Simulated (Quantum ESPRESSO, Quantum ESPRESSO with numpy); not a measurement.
# SnO2: Seebeck coefficient, 600 K against p-type doping, fitted and tested on a withheld row

System: SnO2, 4 Sn and 8 O in the cell, space group Pa-3. Cell as run: a = 5.100, b = 5.100, c = 5.100 Å, angles 90.0, 90.0, 90.0°, 12 atoms. From the study “Band extrema and thermoelectric coefficients of SnO2”.

Method: DFT PBEsol, scalar-relativistic, plane waves, GBRV ultrasoft pseudopotentials (Quantum ESPRESSO 7.5). Settings shared by all rows: cutoff 45 Ry. Semilocal functionals usually give gaps that are too small, and light masses that are too light along with them. Spin–orbit coupling is left out, which can shift and split bands of the heavier elements.

Mean of the diagonal.

Computed values, one withheld:

```csv
p-type doping (cm⁻³),"Seebeck coefficient, 600 K (μV/K)"
1.000e17,237.7
1.000e18,857.0
3.000e18,776.4
1.000e19,?
3.000e19,579.7
1.000e20,476.0
3.000e20,381.4
1.000e21,278.0
```

**Question.** Fit the rows given and predict the Seebeck coefficient, 600 K at p-type doping = 1.000e19 cm⁻³.

**Law.** For a non-degenerate semiconductor the Seebeck coefficient moves by (k/e) ln 10 = 198 μV/K for each decade of carriers, a straight line in log10 n. Only rows with |S| over 200 μV/K (a picked bound, near the onset of degeneracy) and past any maximum of |S| are used. In symbols, S = c0 + c1 log10 n, with Seebeck coefficient, 600 K in μV/K.

**Fit.** Least squares on 5 rows: the means are 19.8862 for log10 n and 498.3 for the value; the sums about the means are Sxx = 3.75583 and Sxy = -742.18. So c1 = Sxy/Sxx = -197.607 and c0 = 498.3 − c1 × 19.8862 = 4427.96.

```csv
p-type doping (cm⁻³),log10 n,computed,fit,computed − fit
3.000e18,18.477,776.4,776.78,-0.38
3.000e19,19.477,579.7,579.17,0.53
1.000e20,20,476.0,475.82,0.18
3.000e20,20.477,381.4,381.56,-0.16
1.000e21,21,278.0,278.21,-0.21
```

The slope is -198 μV/K a decade, 100 % of the non-degenerate 198.

**Prediction.** At p-type doping = 1.000e19 cm⁻³, log10 n = 19, so the law predicts 673.43 μV/K. The computed value is 674.2 μV/K, 0.77 above the prediction (0.1 % of it). The row lies between fitted rows, so this is an interpolation. The miss is 2.4 times the rms residual of the fit, 0.32.

Measured cost of this study's runs, whether or not they are used above (Quantum ESPRESSO's pw.x, PBEsol, SnO2, 12 atoms, cutoff 45 Ry), all on 8 MPI ranks of Arm Neoverse V2, shared host:

| run | k-mesh | dense mesh | runs | wall time |
| --- | --- | --- | --- | --- |
| SCF | 4×4×4 | – | 1 | 16 s |
| cell relaxation | 6×6×6 | – | 1 | 3.5 min |
| SCF | 6×6×6 | – | 1 | 28 s |
| states at fixed density | 8×8×8 | 8×8×8 | 1 | 35 s |
| bands at fixed density | – | – | 4 | 17 to 77 s each |

Each time is that of one step. Some steps read the files of earlier runs, which need not all be listed here.

[Launcher and loader lines and one remark on files are left out of these logs.]

[Logs are printed without paths, hosts, clocks, repeated set-up lines and the standing remarks that a program may print on its own settings, such as how far it seeks lower states.]

[Hosts, paths, dates, database ids (printed as entryN), source tags and the programs' standing remarks are cut or masked in the printed files.]
